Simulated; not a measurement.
# The valence band of IrO2 as photoemission sees it, part 2 of 4

What would valence photoemission of IrO2 look like, and what sets its shape?

What experiments report for this system:
- Band energy, d-band center of the valence band photoemission spectrum relative to the Fermi level: -2.78 eV (valence band photoemission, background-corrected; rutile Ir oxide reference; Centroid computed from the measured valence band spectrum; occupied states only, includes O 2p contribution, depends on background and integration range). “Sub-10-nm-sized Au@AuxIr1−x metal-core/alloy-shell nanoparticles as highly durable catalysts for acidic water splitting”, 2024, pmc:10914371.
- Spin–orbit splitting, Ir 4f core level splitting (4f5/2 - 4f7/2), approximate: 3 eV (XPS, monochromatic Al K-alpha; sintered polycrystalline pellet, fractured in vacuum; core-level 4f splitting from peak positions, not a valence band splitting). “Anomalies in the electronic structure of a 5d transition metal oxide, IrO2”, 2021, arxiv:2109.12330.

DFT, PBE, plane-wave PAW, default files, scalar-relativistic (the session's first sound run).

So far. Step 2 (Self-consistent run, DOS and bands): At this lattice the functional leaves a pressure of 5.0 GPa, which widens the bands against the functional's own equilibrium. The starting moments died away, so the state found is non-magnetic. At the Fermi level the DOS is 3.03 states/eV a cell, and on the broadened curves Ir 5d holds 56 % of the total there.

## (3) With spin–orbit coupling

This step: DFT, PBE, plane-wave PAW, default files, with spin-orbit coupling.

Spin–orbit coupling splits and shifts levels of heavy atoms, so the bands are solved again with spinors.

Input file input.yaml:

```yaml
crystal:
  lattice:
    - [4.5051, 0.0, 0.0]
    - [0.0, 4.5051, 0.0]
    - [0.0, 0.0, 3.1586]
  atoms:
    - { symbol: Ir, position: [0.5, 0.5, 0.5], spin: 0.6, spin_axis: [0, 0, 1] }
    - { symbol: Ir, position: [0.0, 0.0, 0.0], spin: 0.6, spin_axis: [0, 0, -1] }
    - { symbol: O, position: [0.8077, 0.1923, 0.5] }
    - { symbol: O, position: [0.6923, 0.6923, 0.0] }
    - { symbol: O, position: [0.1923, 0.8077, 0.5] }
    - { symbol: O, position: [0.3077, 0.3077, 0.0] }
magnetization:
  noncollinear: true
  spin_orbit: true
kpoints:
  mp_grid: { grid: [6, 6, 8] }
  band_path:
    path:
      - [[0.0, 0.0, 0.0], [0.0, 0.5, 0.0], [0.5, 0.5, 0.0], [0.0, 0.0, 0.0], [0.0, 0.0, 0.5], [0.0, 0.5, 0.5], [0.5, 0.5, 0.5], [0.0, 0.0, 0.5]]
      - [[0.0, 0.5, 0.0], [0.0, 0.5, 0.5]]
      - [[0.5, 0.5, 0.0], [0.5, 0.5, 0.5]]
    npoints: 10
scf:
  occupations: { method: fermi_dirac, width: 0.02 }
  n_extra_bands: 32
hamiltonian:
  xc: pbe
  pseudopotentials: { kind: paw_fr }
output:
  forces: true
  stress: true
  dos:
    projected: true
    de: 0.05
    e_range: [-30, 12]
    nscf_kmesh: { grid: [10, 10, 14] }
    method: { smearing: { sigma: 0.08, scheme: gaussian } }
  fatbands: true
```

Run with:

```sh
$ dft run input.yaml --threads 2 --pin off --max-ram 4096MiB --backend cpu --events-out ev --progress --plain --runs-dir out
```

Numbers of over 12 decimals in the logs are rounded to 6 here.

The program printed:

```text
Warning: output.stress: scf.convergence.dr2_threshold = 1e-7 eV (the SCF's general default) is looser than the 6e-10 eV advised for a printed stress (1e-10 eV for each atom of the cell: 6). What an SCF threshold leaves in a stress goes as its square root, and in the free energy as the threshold itself, and one threshold admits the most on a small cell: [figures from the program's tests cut] Set scf.convergence.dr2_threshold to 6e-10 eV or tighter. The threshold is an SCF's pass mark: one that does not reach it within its budget of iterations ends unconverged, or closes short of it on a stop that the run arms, and scf.convergence.dr2_threshold's page says what that costs each kind of run
[...]
Crystal: 6 atoms, lattice volume = 64.107 Å³
Basis set: ecut = 420 eV, 1243 PW (Γ), exchange–correlation on 64×64×48 points (8 copies of the dense FFT grid, shifted against one another)
Bands: 90, of which v1, the nominal top of the filled ones, is band 58 counted from 1 (57 counted from 0)
Symmetry: 8 space group operations + 8 with time reversal
[...]
k-points: 50 of 288 (time reversal used)
Projection manifold: j_resolved (fully-relativistic pseudo-atomic orbitals)
[...]
Starting moments: Σ|m| = 1.2 μB on 2 of 6 sites
[...]
SCF iter   1: F=—  HF=-26199.343886 eV  |F-HF|=—  |Δ(HF+E_count)|=         —  Δρ=9.10e-2  dr2=1.86e0  dr2_m=2.22e-1  ethr=3.10e-3  |M|=4.06e-18 ∫|m|=3.41e-1 μB  |m|>n=0.0e0 m-floor=0.0e0 τ_xc=0.0e0 mc-row=0.0e0  β_m=0.30  ⟨swp⟩=5.9  Hψ=19710  notcnv=0  defer=508
[...]
spin=Noncollinear: Kerker preconditioning applied to the charge; magnetization (m_x, m_y, m_z) channels mix plain (no charge-response kernel on spin).
SCF iter   2: F=—  HF=-26199.211638 eV  |F-HF|=—  |Δ(HF+E_count)|=   1.32e-1  Δρ=6.55e-2  dr2=9.15e-1  dr2_m=1.22e-1  ethr=3.10e-3  |M|=3.13e-17 ∫|m|=2.91e-1 μB  |m|>n=0.0e0 m-floor=0.0e0 τ_xc=4.9e-4 mc-row=0.0e0  β_m=0.30  ⟨swp⟩=2.0  Hψ=5533  notcnv=0  defer=680
[...]
SCF iter   7: F=—  HF=-26199.177032 eV  |F-HF|=—  |Δ(HF+E_count)|=   2.77e-3  Δρ=7.55e-3  dr2=1.46e-4  dr2_m=8.37e-3  ethr=2.54e-6  |M|=4.92e-18 ∫|m|=1.25e-1 μB  |m|>n=0.0e0 m-floor=0.0e0 τ_xc=3.3e-4 mc-row=0.0e0  β_m=0.30  ⟨swp⟩=2.1  Hψ=5065  notcnv=0  defer=1152
[...]
spin-set hold released at iteration 7 (site moments contracting): the magnetisation degrees of freedom join the quasi-Newton model from the next iteration; the mixer history was flushed
SCF iter   8: F=—  HF=-26199.178388 eV  |F-HF|=—  |Δ(HF+E_count)|=   1.36e-3  Δρ=5.94e-3  dr2=1.07e-4  dr2_m=5.19e-3  ethr=2.51e-7  |M|=7.24e-18 ∫|m|=1.06e-1 μB  |m|>n=0.0e0 m-floor=0.0e0 τ_xc=2.5e-4 mc-row=0.0e0  β_m=0.60  ⟨swp⟩=2.4  Hψ=4864  notcnv=0  defer=1152
[...]
SCF iter  15: F=-26199.181173 eV  HF=-26199.181173 eV  |F-HF|=7.28e-12  |Δ(HF+E_count)|=   1.06e-9  Δρ=2.94e-7  dr2=5.74e-11  dr2_m=9.84e-12  ethr=4.02e-12  |M|=2.03e-22 ∫|m|=7.35e-6 μB  |m|>n=0.0e0 m-floor=0.0e0 τ_xc=1.2e-13 mc-row=0.0e0  ⟨swp⟩=2.6  Hψ=7681  notcnv=0
[...]
SCF 1 converged in 15 iterations: F = -26199.181173 eV  dr2 = 5.74e-11
[...]
NSCF: frozen V_eff on 93 k-points
[...]
SCF converged after 15 iterations
Magnetization: |M| = 0.0000 μB,  M = (-0.0000, +0.0000, +0.0000) μB
Absolute magnetization: 0.0000 μB (∫|m|, with the PAW one-centre terms)
  site 0: m = (+0.0000, -0.0000, -0.0000) μB, |m| = 0.0000 μB  (R = 0.81 Å)
  site 1: m = (-0.0000, +0.0000, +0.0000) μB, |m| = 0.0000 μB  (R = 0.81 Å)
  site 2: m = (+0.0000, -0.0000, +0.0000) μB, |m| = 0.0000 μB  (R = 0.81 Å)
  site 3: m = (+0.0000, +0.0000, -0.0000) μB, |m| = 0.0000 μB  (R = 0.81 Å)
  site 4: m = (-0.0000, +0.0000, +0.0000) μB, |m| = 0.0000 μB  (R = 0.81 Å)
  site 5: m = (-0.0000, -0.0000, -0.0000) μB, |m| = 0.0000 μB  (R = 0.81 Å)
Free energy (F): -26199.181173 eV
[...]
Internal energy: -26199.176365 eV  (E = F + TS)
E sigma→0 (E₀):  -26199.178769 eV
Entropy (-TS):   -0.004808 eV (-0.801 meV/atom)
Fermi energy:    14.504667 eV
[...]
--- Forces (eV/Å), atoms counted from 1 ---
  atom   1  Ir    -0.00000000     0.00000000     0.00000000
  atom   2  Ir    -0.00000000    -0.00000000     0.00000000
  atom   3  O      0.02886487    -0.02886487     0.00000000
  atom   4  O     -0.02886487    -0.02886487     0.00000000
  atom   5  O     -0.02886487     0.02886487     0.00000000
  atom   6  O      0.02886487     0.02886487     0.00000000
  max |Σ_I F_I| component: 2.78e-17 eV/Å
--- Stress (GPa, compression-positive) ---
        6.006439       0.000000       0.000000
        0.000000       6.006439       0.000000
        0.000000       0.000000       7.360779
  P = ⅓ Tr σ = 6.4579 GPa (64.579 kbar)
--- Band table (eV; the first three rows and the last of 50) ---
  k-point 0: bands = [... 54 lower, 12.2551, 12.2551, 12.6257, 12.6257, 15.4109, 15.4109, 15.7942, 15.7942, ... 28 higher]
  k-point 1: bands = [... 54 lower, 12.9570, 12.9570, 13.0367, 13.0367, 15.6399, 15.6399, 15.7450, 15.7450, ... 28 higher]
  k-point 2: bands = [... 54 lower, 13.8088, 13.8088, 13.8209, 13.8209, 15.2150, 15.2150, 16.4293, 16.4293, ... 28 higher]
  k-point 49: bands = [... 54 lower, 13.2238, 13.2238, 14.0700, 14.0700, 14.0700, 14.0700, 16.8620, 16.8620, ... 28 higher]
```

Elapsed: 4.9 min, on 2 threads of Arm Neoverse V2, shared host; peak memory 1.1 GiB; 9.8 min of CPU time.

This step gave:

```
free energy                                    : -26199.1812 eV
energy at zero smearing                        : -26199.1788 eV
smearing term TS                               : 0.004808 eV
Fermi energy                                   : 14.50 eV
pressure                                       : 6.458 GPa
share of occupied states in no projected shell : 0.0054 of the occupied states in the window
DOS at the Fermi level                         : 2.712 states/eV/cell
```

Electronic bands along the path, in eV, zero at the Fermi level; # counts the bands kept:

```tsv
point	#29	#30	#31	#32	#33	#34	#35	#36
Γ	-2.35	-2.35	-2.27	-2.27	-1.90	-1.90	0.89	0.89
halfway	-1.88	-1.88	-1.70	-1.70	-1.29	-1.29	0.79	0.79
X	-1.37	-1.37	-1.37	-1.37	-0.25	-0.25	-0.25	-0.25
halfway	-1.74	-1.74	-1.74	-1.74	0.00	0.00	0.00	0.00
M	-2.20	-2.20	-2.20	-2.20	0.20	0.20	0.20	0.20
halfway	-1.75	-1.75	-1.35	-1.35	-0.78	-0.78	0.61	0.61
Γ	-2.35	-2.35	-2.27	-2.27	-1.90	-1.90	0.89	0.89
halfway	-1.75	-1.75	-0.71	-0.71	-0.70	-0.70	0.69	0.69
Z	-0.80	-0.80	-0.80	-0.80	0.26	0.26	0.26	0.26
halfway	-1.63	-1.63	-1.31	-1.31	0.23	0.23	0.57	0.57
R	-2.00	-2.00	-1.68	-1.68	0.31	0.31	0.67	0.67
halfway	-1.95	-1.95	-1.59	-1.59	-0.03	-0.03	0.31	0.31
A	-1.30	-1.30	-1.30	-1.30	-0.45	-0.45	-0.45	-0.45
halfway	-1.79	-1.79	-1.00	-1.00	-0.41	-0.41	0.68	0.68
Z	-0.80	-0.80	-0.80	-0.80	0.26	0.26	0.26	0.26
jump to X	-1.37	-1.37	-1.37	-1.37	-0.25	-0.25	-0.25	-0.25
halfway	-1.24	-1.24	-0.97	-0.97	-0.28	-0.28	0.16	0.16
R	-2.00	-2.00	-1.68	-1.68	0.31	0.31	0.67	0.67
jump to M	-2.20	-2.20	-2.20	-2.20	0.20	0.20	0.20	0.20
halfway	-1.23	-1.23	-1.23	-1.23	-0.41	-0.41	-0.41	-0.41
A	-1.30	-1.30	-1.30	-1.30	-0.45	-0.45	-0.45	-0.45
```

Of the projections kept (Ir s, Ir d, O s, O p, not projected), the largest for each band there; the rest of the weight can lie on other orbitals:

```tsv
point	#29	#30	#31	#32	#33	#34	#35	#36
Γ	O p 1.00	O p 1.00	Ir d 0.98	Ir d 0.98	Ir d 0.88	Ir d 0.88	Ir d 0.75	Ir d 0.75
X	Ir d 0.69	Ir d 0.69	Ir d 0.69	Ir d 0.69	Ir d 0.63	Ir d 0.63	Ir d 0.63	Ir d 0.63
M	Ir d 0.95	Ir d 0.95	Ir d 0.95	Ir d 0.95	Ir d 0.53	Ir d 0.53	Ir d 0.53	Ir d 0.53
Γ	O p 1.00	O p 1.00	Ir d 0.98	Ir d 0.98	Ir d 0.88	Ir d 0.88	Ir d 0.75	Ir d 0.75
Z	Ir d 0.57	Ir d 0.57	Ir d 0.57	Ir d 0.57	Ir d 0.54	Ir d 0.54	Ir d 0.54	Ir d 0.54
R	Ir d 0.97	Ir d 0.97	Ir d 0.97	Ir d 0.97	Ir d 0.51	Ir d 0.51	Ir d 0.56	Ir d 0.56
```

This run's widths, added to any smearing of the DOS itself: Gaussian 0.45 eV, Lorentzian 0.05 eV plus 0.03 an eV of depth. The intensity by binding energy, zero at the Fermi level; values in % of the maximum within 13 eV:

```tsv
binding energy (eV)	40.8 eV	1486.7 eV	2150 eV	5414.7 eV
0	22.2	17.7	17.6	17.5
2	93.7	93.5	93.5	93.5
4	46.5	16.1	15.6	15.2
6	53.8	22.7	22.0	21.7
8	81.4	45.3	44.7	44.6
10	6.49	3.65	3.58	3.62
12	0.755	0.533	0.491	0.466
14	0.443	0.479	0.411	0.363
16	0.504	0.857	0.699	0.581
18	1.83	4.12	3.27	2.61
20	19.1	44.0	35.3	29.0
22	1.08	2.51	2.02	1.70
```

Spectra as before, but with a recipe of its own (widths, and in some runs the light), which changes peak heights and what is resolved: Gaussian 0.45 eV, Lorentzian 0.05 eV plus 0.03 times the binding energy, linear light, analyser at 0°, Fermi edge at 77 K; some photon energies differ too.

The two runs compared:

```tsv
quantity	this run	base run	difference
DOS at the Fermi level (states/eV/cell)	2.712	3.032	-0.320
```

The starting moments have collapsed: the run ends non-magnetic.

## (4) With a Hubbard U

This step: DFT, PBE+U, plane-wave PAW, default files, scalar-relativistic.

Semilocal functionals spread d and f electrons too much; a Hubbard U localises them.

input.yaml: that of step 3 with these lines changed.

```diff
@@ -6,4 +6,4 @@
   atoms:
-    - { symbol: Ir, position: [0.5, 0.5, 0.5], spin: 0.6, spin_axis: [0, 0, 1] }
-    - { symbol: Ir, position: [0.0, 0.0, 0.0], spin: 0.6, spin_axis: [0, 0, -1] }
+    - { symbol: Ir, position: [0.5, 0.5, 0.5], spin: 0.6 }
+    - { symbol: Ir, position: [0.0, 0.0, 0.0], spin: -0.6 }
     - { symbol: O, position: [0.8077, 0.1923, 0.5] }
@@ -13,4 +13,3 @@
 magnetization:
-  noncollinear: true
-  spin_orbit: true
+  spin_polarized: true
 kpoints:
@@ -25,6 +24,7 @@
   occupations: { method: fermi_dirac, width: 0.02 }
-  n_extra_bands: 32
+  n_extra_bands: 16
 hamiltonian:
   xc: pbe
-  pseudopotentials: { kind: paw_fr }
+  pseudopotentials: { kind: paw }
+  hubbard: [{ species: Ir, l: d, u_eff: 2 }]
 output:
@@ -37,3 +37,2 @@
     nscf_kmesh: { grid: [10, 10, 14] }
-    method: { smearing: { sigma: 0.08, scheme: gaussian } }
   fatbands: true
```

The program printed:

```text
Ir: projections on atomic orbitals take those of the free atom [Kr 4d10 4f14] 5s2 5p6 5d7 6s2, of charge +0.00 (hamiltonian.pseudopotentials.projection_atoms); the dataset's partial waves leave at most 8.4e-5 of an orbital's norm unspanned inside its sphere
O: projections on atomic orbitals take those of the free atom [He] 2s2 2p4, of charge +0.00 (hamiltonian.pseudopotentials.projection_atoms); the dataset's partial waves leave at most 1.9e-8 of an orbital's norm unspanned inside its sphere
[...]
Crystal: 6 atoms, lattice volume = 64.107 Å³
Basis set: ecut = 420 eV, 1243 PW (Γ), exchange–correlation on 64×64×48 points (8 copies of the dense FFT grid, shifted against one another)
Bands: 45, of which v1, the nominal top of the filled ones, is band 29 counted from 1 (28 counted from 0)
Symmetry: 8 space group operations
[...]
k-points: 65 of 288
[...]
Starting moments: Σ|m| = 1.2 μB on 2 of 6 sites
[...]
SCF iter   1: F=—  HF=-26131.365640 eV  |F-HF|=—  |Δ(HF+E_count)|=         —  Δρ=5.02e-2 (↑5.02e-2 ↓5.02e-2)  dr2=2.40e0  dr2_m=1.75e-1  M=0.000 μB ∫|m|=0.497 μB  β_m=0.30  ethr=3.10e-3  ⟨swp⟩=6.0  Hψ=23589  notcnv=0  defer=62
[...]
SCF iter  20: F=-26132.174671 eV  HF=-26132.174671 eV  |F-HF|=2.18e-11  |Δ(HF+E_count)|=  3.42e-10  Δρ=1.45e-7 (↑1.45e-7 ↓1.44e-7)  dr2=2.62e-11  dr2_m=5.38e-12  M=0.000 μB ∫|m|=0.000 μB  ethr=4.04e-12  ⟨swp⟩=1.0  Hψ=13938  notcnv=0
SCF 1 converged in 20 iterations: F = -26132.174671 eV  dr2 = 2.62e-11
[...]
Starting moments: Σ|m| = 1.2 μB on 2 of 6 sites; this step starts from the density that it was given
[...]
SCF iter   5: F=-26132.174671 eV  HF=-26132.174671 eV  |F-HF|=1.82e-11  |Δ(HF+E_count)|=   1.74e-9  Δρ=1.32e-7 (↑1.32e-7 ↓1.11e-7)  dr2=1.53e-11  dr2_m=4.60e-12  M=0.000 μB ∫|m|=0.000 μB  ethr=7.52e-12  ⟨swp⟩=1.0  Hψ=12797  notcnv=0
an SCF along what the orbitals of the run's state read of its open shells (or to have them read: on a GPU, or by another smearing), with the run's symmetry operations kept, reached no lower state that the run goes on to. This is no proof of a minimum
Starting moments: Σ|m| = 6 μB on 2 of 6 sites
SCF iter   1: F=—  HF=-26128.634579 eV  |F-HF|=—  |Δ(HF+E_count)|=         —  Δρ=9.96e-2 (↑9.96e-2 ↓9.96e-2)  dr2=1.95e0  dr2_m=4.68e0  M=-0.000 μB ∫|m|=2.188 μB  β_m=0.30  ethr=3.10e-3  ⟨swp⟩=6.0  Hψ=23558  notcnv=0  defer=59
[...]
SCF iter  20: F=-26132.174671 eV  HF=-26132.174671 eV  |F-HF|=1.15e-9  |Δ(HF+E_count)|=  3.89e-10  Δρ=8.07e-7 (↑8.07e-7 ↓4.45e-7)  dr2=1.44e-9  dr2_m=3.81e-11  M=0.000 μB ∫|m|=0.000 μB  ethr=1.27e-11  ⟨swp⟩=1.0  Hψ=10844  notcnv=0
SCF 2 converged in 20 iterations: F = -26132.174671 eV  dr2 = 1.44e-9
[...]
SCF converged after 20 iterations
Magnetization: 0.0000 μB (29.0000 up, 29.0000 down)
Absolute magnetization: 0.0000 μB (∫|ρ↑−ρ↓|, with the PAW one-centre terms)
[...]
Per-site moments (μB) at R_I (Å): [(-4.388246175107769e-6, 0.808669), (4.500596742213618e-6, 0.808669), (2.0737232268825026e-7, 0.808669), (-1.4812846043984935e-7, 0.808669), (2.0737232271546868e-7, 0.808669), (-1.481284604848772e-7, 0.808669)]
Free energy (F): -26132.174671 eV
[...]
Internal energy: -26132.171208 eV  (E = F + TS)
E sigma→0 (E₀):  -26132.172940 eV
Entropy (-TS):   -0.003464 eV (-0.577 meV/atom)
Fermi energy:    14.074248 eV
[...]
--- Forces (eV/Å), atoms counted from 1 ---
  atom   1  Ir     0.00000000     0.00000000     0.00000000
  atom   2  Ir    -0.00000000    -0.00000000     0.00000000
  atom   3  O      0.04436779    -0.04436779     0.00000000
  atom   4  O     -0.04436782    -0.04436782     0.00000000
  atom   5  O     -0.04436779     0.04436779     0.00000000
  atom   6  O      0.04436782     0.04436782     0.00000000
  max |Σ_I F_I| component: 6.94e-18 eV/Å
--- Stress (GPa, compression-positive) ---
        5.539035       0.000000       0.000000
        0.000000       5.539035       0.000000
        0.000000       0.000000       5.874397
  P = ⅓ Tr σ = 5.6508 GPa (56.508 kbar)
--- Band table (eV; the first three rows and the last of 130) ---
  k-point 0 ↑: bands = [... 25 lower, 11.4590, 11.5041, 11.5940, 12.0845, 15.3762, 15.3886, 18.6522, 18.6999, ... 12 higher]
  k-point 1 ↑: bands = [... 25 lower, 11.8037, 12.0169, 12.4789, 12.4789, 15.2134, 15.7246, 18.3005, 18.3005, ... 12 higher]
  k-point 2 ↑: bands = [... 25 lower, 12.1530, 12.2394, 13.4022, 13.4022, 14.7628, 16.4357, 17.5988, 17.5988, ... 12 higher]
  k-point 64 ↓: bands = [... 25 lower, 11.8389, 12.9052, 12.9052, 13.5453, 13.5453, 16.8821, 16.8821, 17.8389, ... 12 higher]
Occupation matrices written to <dir>
```

Run time: 2.3 min. Hardware: 2 threads; peak memory 1.2 GiB; 4.5 min of CPU time.

Numbers from this step:

```
free energy                                    : -26132.1747 eV
energy at zero smearing                        : -26132.1729 eV
smearing term TS                               : 0.003464 eV
Fermi energy                                   : 14.07 eV
pressure                                       : 5.651 GPa
share of occupied states in no projected shell : 0.005 of the occupied states in the window
DOS at the Fermi level                         : 2.971 states/eV/cell
```

Electronic bands along the path, in eV, zero at the Fermi level; # counts the bands kept:

```tsv
point	up #15	up #16	up #17	up #18	down #15	down #16	down #17	down #18
Γ	-2.61	-2.52	-2.03	1.26	-2.61	-2.52	-2.03	1.26
halfway	-2.00	-1.77	-1.53	0.77	-2.00	-1.77	-1.53	0.77
X	-1.42	-1.42	-0.32	-0.32	-1.42	-1.42	-0.32	-0.32
halfway	-1.94	-1.94	0.00	0.00	-1.94	-1.94	0.00	0.00
M	-2.65	-2.65	0.23	0.23	-2.65	-2.65	0.23	0.23
halfway	-1.88	-1.40	-0.83	0.60	-1.88	-1.40	-0.83	0.60
Γ	-2.61	-2.52	-2.03	1.26	-2.61	-2.52	-2.03	1.26
halfway	-1.87	-0.71	-0.71	0.65	-1.87	-0.71	-0.71	0.65
Z	-0.70	-0.70	0.21	0.21	-0.70	-0.70	0.21	0.21
halfway	-1.50	-1.50	0.42	0.42	-1.50	-1.50	0.42	0.42
R	-2.27	-2.27	0.55	0.55	-2.27	-2.27	0.55	0.55
halfway	-2.14	-2.14	0.16	0.16	-2.14	-2.14	0.16	0.16
A	-1.21	-1.21	-0.57	-0.57	-1.21	-1.21	-0.57	-0.57
halfway	-2.12	-0.97	-0.41	0.67	-2.12	-0.97	-0.41	0.67
Z	-0.70	-0.70	0.21	0.21	-0.70	-0.70	0.21	0.21
jump to X	-1.42	-1.42	-0.32	-0.32	-1.42	-1.42	-0.32	-0.32
halfway	-1.23	-1.23	-0.09	-0.09	-1.23	-1.23	-0.09	-0.09
R	-2.27	-2.27	0.55	0.55	-2.27	-2.27	0.55	0.55
jump to M	-2.65	-2.65	0.23	0.23	-2.65	-2.65	0.23	0.23
halfway	-1.30	-1.30	-0.42	-0.42	-1.30	-1.30	-0.42	-0.42
A	-1.21	-1.21	-0.57	-0.57	-1.21	-1.21	-0.57	-0.57
```

Of the projections kept (Ir s, Ir d, O s, O p, not projected), the largest for each band there; the rest of the weight can lie on other orbitals:

```tsv
point	up #15	up #16	up #17	up #18	down #15	down #16	down #17	down #18
Γ	Ir d 1.00	Ir d 0.74	O p 1.00	Ir d 0.52	Ir d 1.00	Ir d 0.74	O p 1.00	Ir d 0.52
X	Ir d 0.64	Ir d 0.64	Ir d 0.57	Ir d 0.57	Ir d 0.64	Ir d 0.64	Ir d 0.57	Ir d 0.57
M	Ir d 0.99	Ir d 0.99	O p 0.52	O p 0.52	Ir d 0.99	Ir d 0.99	O p 0.52	O p 0.52
Γ	Ir d 1.00	Ir d 0.74	O p 1.00	Ir d 0.52	Ir d 1.00	Ir d 0.74	O p 1.00	Ir d 0.52
Z	Ir d 0.53	Ir d 0.53	O p 0.53	O p 0.53	Ir d 0.53	Ir d 0.53	O p 0.53	O p 0.53
R	Ir d 0.98	Ir d 0.98	O p 0.51	O p 0.51	Ir d 0.98	Ir d 0.98	O p 0.51	O p 0.51
```

This run's widths, added to any smearing of the DOS itself: Gaussian 0.2 eV, Lorentzian 0.1 eV plus 0.03 an eV of depth. Intensity against binding energy, zero at the Fermi level; values in % of the maximum within 13 eV:

```tsv
binding energy (eV)	150 eV	600 eV	1486.7 eV	5414.7 eV
0	19.9	17.4	16.1	15.9
2	68.8	96.0	95.6	95.6
4	58.1	26.0	18.8	18.0
6	56.8	28.8	21.3	20.6
8	63.1	37.6	30.7	30.5
10	3.65	2.28	1.71	1.66
12	1.28	0.932	0.533	0.464
14	1.40	1.16	0.515	0.390
16	2.91	2.58	0.993	0.671
18	19.2	17.3	6.27	3.96
20	77.7	71.0	26.1	17.7
22	4.90	4.44	1.64	1.11
```

Spectra as before, but with a recipe of its own (widths, and in some runs the light), which changes peak heights and what is resolved: Gaussian 0.2 eV, Lorentzian 0.1 eV plus 0.03 times the binding energy, linear light, analyser at 30°, Fermi edge at 77 K; some photon energies differ too.

The two runs compared:

```tsv
quantity	this run	base run	difference
DOS at the Fermi level (states/eV/cell)	2.9711	3.032	-0.0609
```

No moment survives the cycle: this start ends non-magnetic.

(Part 2 of 4 ends here.)

[Logs are printed without paths, hosts, clocks, repeated set-up lines and the standing remarks that a program may print on its own settings, such as how far it seeks lower states.]

[Hosts, paths, dates, database ids (printed as entryN), source tags and the programs' standing remarks are cut or masked in the printed files.]

[Maps of the electrostatic potential energy from the program leave out the sawtooth potential of an applied field or a dipole correction, so their vacuum need not be flat; work functions include it.]

[Peak lists hold at most the 14 tallest peaks of each spectrum; further lines can be left out.]
